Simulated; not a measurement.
# Calculated records

**ZnSe (Stilleite, F-43m): the cell at rest**

The structure is cubic, space group F-43m (No. 216). Conventional cell: a = 5.568 Å, b = 5.568 Å, c = 5.568 Å, α = 90.00°, β = 90.00°, γ = 90.00°. Nearest to Zn lie 4 Se at 2.41 Å. Se has 4 Zn at 2.41 Å nearest. Farther neighbours and most contacts between anions are not listed.

```yaml
method: DFT LDA, scalar-relativistic, plane waves, PAW
program: unnamed code
settings_of_one_run: cutoff 420 eV, 12×12×12 k-mesh, fixed occupations
cost: 4 runs, 9.5 s in all on 4 threads of Arm Neoverse V1, shared host (the runs of this entry)
space_group_after_relaxation_within_0p01_a: F-43m
lattice_constant_a: 5.568 Å
lattice_constant_b: 5.568 Å
lattice_constant_c: 5.568 Å
volume_per_atom: 21.6 Å³
gap_on_the_k_mesh: 1.25 eV
```

The forces vanish by symmetry and the pressure is -0.004 GPa, within the tolerances set. The cell now holds 21.57 Å³/atom. The relaxation keeps the symmetry of its start, so it says nothing on stability against lower symmetry.

[Logs are printed without paths, hosts, clocks, repeated set-up lines and the standing remarks that a program may print on its own settings, such as how far it seeks lower states.]

[Hosts, paths, dates, database ids (printed as entryN), source tags and the programs' standing remarks are cut or masked in the printed files.]
